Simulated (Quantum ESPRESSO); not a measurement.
## CsCl (Pm-3m): a worked LO-TO splitting

Aim: work out the LO frequency and the static dielectric constant of CsCl (Pm-3m) from one linear-response run, then check them.

Calculated with Quantum ESPRESSO 7.5; DFT LDA, scalar-relativistic, plane waves, PseudoDojo norm-conserving pseudopotentials.

### Step 1. The relaxed structure

Symmetry: Pm-3m, No. 221, cubic system. The conventional cell has a = 3.965 Å, b = 3.965 Å, c = 3.965 Å, α = 90.00°, β = 90.00°, γ = 90.00°. Nearest to Cs lie 8 Cl at 3.43 Å. Cl has 8 Cs at 3.43 Å nearest. Farther neighbours and most contacts between anions are not listed.

Structure file:

```
CELL_PARAMETERS angstrom
3.96508 0.00000 0.00000
0.00000 3.96508 0.00000
0.00000 0.00000 3.96508
ATOMIC_POSITIONS crystal
Cs 0.00000 0.00000 0.00000
Cl 0.50000 0.50000 0.50000
```

This is the cell after its relaxation at this level of theory, not the database cell from which that began.

### Step 2. What the response run gave

A linear-response run on the relaxed cell, with the response to an electric field; only its zone-centre results are used. Cutoff 48 Ry, k mesh 6×6×6.

What it wrote:

```text
[banners, grids, parts of the stress and lines that vanish by symmetry left out]
Program PHONON v.7.5
     Reading xml data from directory:

[...]
Exchange-correlation= PW
                           (   1   4   0   0   0   0   0)
[...]
kinetic-energy cut-off    =      48.0000  Ry
     charge density cut-off    =     192.0000  Ry
     convergence threshold     =      1.0E-18
[...]
Exchange-correlation= PW
                           (   1   4   0   0   0   0   0)
[...]
q = (   0.0000000   0.0000000   0.0000000 )
     49 Sym.Ops. (with q -> -q+G )
     G cutoff =  273.0502  (  18949 G-vectors)     FFT grid: ( 36, 36, 36)
     number of k points=    20
[...]
Mode symmetry, O_h (m-3m)  point group:
[...]
Dielectric constant
[...]
End of electric fields calculation
          Dielectric constant in cartesian axis
          (       3.170258409       0.000000000       0.000000000 )
          (       0.000000000       3.170258409       0.000000000 )
          (       0.000000000       0.000000000       3.170258409 )
          Effective charges (d Force / dE) in cartesian axis without acoustic sum rule applied (asr)
           atom    1  Cs    Mean Z*:        1.35113
      Ex  (        1.35113        0.00000        0.00000 )
      Ey  (        0.00000        1.35113        0.00000 )
      Ez  (        0.00000        0.00000        1.35113 )
           atom    2  Cl    Mean Z*:       -1.35420
      Ex  (       -1.35420        0.00000        0.00000 )
      Ey  (        0.00000       -1.35420        0.00000 )
      Ez  (        0.00000        0.00000       -1.35420 )
          Effective charges Sum: Mean:       -0.00307
[...]
Effective charges (d Force / dE) in cartesian axis with asr applied:
           atom    1  Cs    Mean Z*:        1.35266
[...]
atom    2  Cl    Mean Z*:       -1.35266
[...]
Representation #   1 modes #   1   2   3
[...]
End of self-consistent calculation
     Convergence has been achieved
     Representation #   2 modes #   4   5   6
[...]
End of self-consistent calculation
     Convergence has been achieved
[...]
Dielectric constant in cartesian axis
          (       3.170258409       0.000000000       0.000000000 )
          (       0.000000000       3.170258409       0.000000000 )
          (       0.000000000       0.000000000       3.170258409 )
          Effective charges (d Force / dE) in cartesian axis without acoustic sum rule applied (asr)
           atom    1  Cs    Mean Z*:        1.35113
      Ex  (        1.35113        0.00000        0.00000 )
      Ey  (        0.00000        1.35113        0.00000 )
      Ez  (        0.00000        0.00000        1.35113 )
           atom    2  Cl    Mean Z*:       -1.35420
      Ex  (       -1.35420        0.00000        0.00000 )
      Ey  (        0.00000       -1.35420        0.00000 )
      Ez  (        0.00000        0.00000       -1.35420 )
          Effective charges Sum: Mean:       -0.00307
[...]
Effective charges (d Force / dE) in cartesian axis with asr applied:
           atom    1  Cs    Mean Z*:        1.35266
[...]
atom    2  Cl    Mean Z*:       -1.35266
[...]
q = (    0.000000000   0.000000000   0.000000000 )
[...]
freq (    1) =       0.013228 [THz] =       0.441234 [cm-1]
     freq (    2) =       0.013228 [THz] =       0.441234 [cm-1]
     freq (    3) =       0.013228 [THz] =       0.441234 [cm-1]
     freq (    4) =       3.365584 [THz] =     112.263812 [cm-1]
     freq (    5) =       3.365584 [THz] =     112.263812 [cm-1]
     freq (    6) =       3.365584 [THz] =     112.263812 [cm-1]
[...]
Mode symmetry, O_h (m-3m)  point group:
     freq (   1-   3) =          0.4  [cm-1]   --> T_1u G_15  G_4- I
     freq (   4-   6) =        112.3  [cm-1]   --> T_1u G_15  G_4- I

   JOB DONE.
```

```
                       quantity    value
             cell volume Ω (Å³)   62.338
                 mass of Cs (u)  132.905
                 mass of Cl (u)   35.450
     Born charge of Cs, raw (e)    1.351
     Born charge of Cl, raw (e)   -1.354
                             ε∞    3.170
ω(TO) after the sum rule (cm⁻¹)    112.3
```

### Step 3. The calculation

The charges must sum to zero over the cell; taking off their mean, -0.002 e, leaves Z* = 1.353 e on Cs. In the polar mode Cs moves against Cl, so the reduced mass is μ = 132.91 × 35.45 / 168.36 = 27.985 u.

A longitudinal wave builds up a field that adds to the restoring force: ω(LO)² = ω(TO)² + 4π Z*² / (μ Ω ε∞), in Hartree atomic units. With μ = 51014 electron masses and Ω = 420.68 bohr³ the second term is 3.3794e-07 Ha², or 16278 cm⁻² (1 Ha = 219474.6 cm⁻¹).

So ω(LO) = √(12602 + 16278) = 169.9 cm⁻¹, and by the Lyddane-Sachs-Teller relation ε₀ = ε∞ (ω(LO)/ω(TO))² = 7.27.

### Step 4. Check against the program

The analysis program adds the same non-analytic term to the full matrix, here for q along (1 0 0).

What it wrote:

```text
[banner, memory and clock lines left out]
Program DYNMAT v.7.5

     Reading Dynamical Matrix from file g.dyn
     ...Force constants read
     ...epsilon and Z* read

     Polarizability (A^3 units)
     multiply by 0.580242 for Clausius-Mossotti correction
        10.766053    0.000000    0.000000
         0.000000   10.766053    0.000000
         0.000000    0.000000   10.766053

     IR activities are in (D/A)^2/amu units

# mode   [cm-1]    [THz]      IR
    1     -0.00   -0.0000    0.0000
    2      0.00    0.0000    0.0000
    3      0.00    0.0000    0.0000
    4    112.26    3.3656    1.5084
    5    112.26    3.3656    1.5084
    6    169.95    5.0949    1.5084
```

ε₀ comes from the program's run without a direction of q.

```
    quantity  by hand  program
ω(LO) (cm⁻¹)    169.9    169.9
          ε₀     7.27     7.26
```

### Step 5. Summary of results

* TO mode: 112.3 cm⁻¹
* LO mode: 169.9 cm⁻¹
* static dielectric constant: 7.265

**Reading.** The LO mode of CsCl (Pm-3m) lies at 170 cm⁻¹, 58 cm⁻¹ above the TO mode; the formula meets the program within 0.1 cm⁻¹, as it must for a cubic crystal with one polar mode. ω(LO)² − ω(TO)² goes with Z*²/ε∞: an error of 5 % in ε∞ would move the LO mode by 2.3 cm⁻¹, and semilocal functionals tend to overestimate ε∞. These are harmonic values at zero temperature, at the volume of this functional, for the structure held cubic; stability elsewhere in the zone is no part of this calculation.

Measured cost of this study's runs, whether or not they are used above (LDA, CsCl, 2 atoms, k-mesh 6×6×6, cutoff 48 Ry), on shared hosts:

| program | run | hardware | runs | wall time |
| --- | --- | --- | --- | --- |
| Quantum ESPRESSO's pw.x | SCF | 4 MPI ranks of Arm Neoverse V2 | 1 | 3 s |
| Quantum ESPRESSO's ph.x | phonons by linear response | 4 MPI ranks of Arm Neoverse V2 | 1 | 36 s |
| Quantum ESPRESSO's dynmat.x | zone-centre modes, IR and Raman | 1 thread of Arm Neoverse V2 | 2 | 0.46 to 0.47 s each |

Each time is that of one step. Some steps read the files of earlier runs, which need not all be listed here.

[Host names and launcher messages were left out of these logs when they were recorded.]

[Logs are printed without paths, hosts, clocks, repeated set-up lines and the standing remarks that a program may print on its own settings, such as how far it seeks lower states.]

[Hosts, paths, dates, database ids (printed as entryN), source tags and the programs' standing remarks are cut or masked in the printed files.]
